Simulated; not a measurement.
# TiS2 (P-3m1): free strain along c against strain, fitted and tested on a withheld row

The database entry behind the starting cell is an old determination (1949), so it need not match the best structure at ambient conditions.

System: TiS2 (P-3m1), 2 S and 1 Ti in the cell. From the study “TiS2 (P-3m1): modes against biaxial strain in the (0001) plane, that of a and b”.

Method: DFT PBE+D3(BJ), scalar-relativistic, plane waves, PAW; PAW set soft_1. Settings shared by all rows: cutoff 420 eV, 15×15×8 k-mesh. Only the zone centre was solved, so an instability at another wavevector cannot show here.

Stress is positive in compression; energies are extrapolated to zero smearing, and E0 is that at rest; the edges not held and the atoms are relaxed in each cell; all runs use 15×15×8 k points and Methfessel-Paxton smearing of 0.2 eV.

Computed values, one withheld:

| strain (%) | free strain along c (%) |
| --- | --- |
| -4 | 1.764 |
| -3 | 1.250 |
| -2 | 0.790 |
| -1 | 0.396 |
| 0 | 0.000 |
| 1 | -0.382 |
| 2 | -0.753 |
| 3 | ? |
| 4 | -1.512 |

Choose a law, fit it, and give the withheld free strain along c (strain = 3 %).

**Law.** A free edge answers a strain in proportion at first, so a cubic holds the ratio and its change. In symbols, y = c0 + c1 x + c2 x² + c3 x³, both in %, with free strain along c in %.

**Fit.** Least squares on 8 rows gives c0 = -0.0056348, c1 = -0.37956, c2 = 0.0080278 and c3 = -0.0018507.

| strain (%) | computed | fit | computed − fit |
| --- | --- | --- | --- |
| -4 | 1.764 | 1.7595 | 0.0045 |
| -3 | 1.250 | 1.2553 | -0.0053 |
| -2 | 0.790 | 0.8004 | -0.0104 |
| -1 | 0.396 | 0.3838 | 0.0122 |
| 0 | 0.000 | -0.0056 | 0.0056 |
| 1 | -0.382 | -0.3790 | -0.0030 |
| 2 | -0.753 | -0.7474 | -0.0056 |
| 4 | -1.512 | -1.5139 | 0.0019 |

At zero strain the ratio is −c1 = 0.38, the biaxial relaxation ratio of this plane.

**Prediction.** At strain = 3 % the law predicts -1.1220 %. The computed value is -1.115 %, 0.0070 above the prediction (0.6 % of it). The row lies between fitted rows, so this is an interpolation. The miss is about equal to the rms residual of the fit, 0.0069.

Measured cost of this study's runs, whether or not they are used above (PBE+D3(BJ), TiS2, 3 atoms, k-mesh 15×15×8, cutoff 420 eV), all on 4 threads of Intel Xeon at 2.50GHz (Skylake/Cascade Lake), shared host:

| run | runs | wall time |
| --- | --- | --- |
| cell relaxation | 10 | 24 to 56 s each |
| DFPT phonons | 9 | 93 s to 2.3 min each |

[Hosts, paths, dates, database ids (printed as entryN), source tags and the programs' standing remarks are cut or masked in the printed files.]
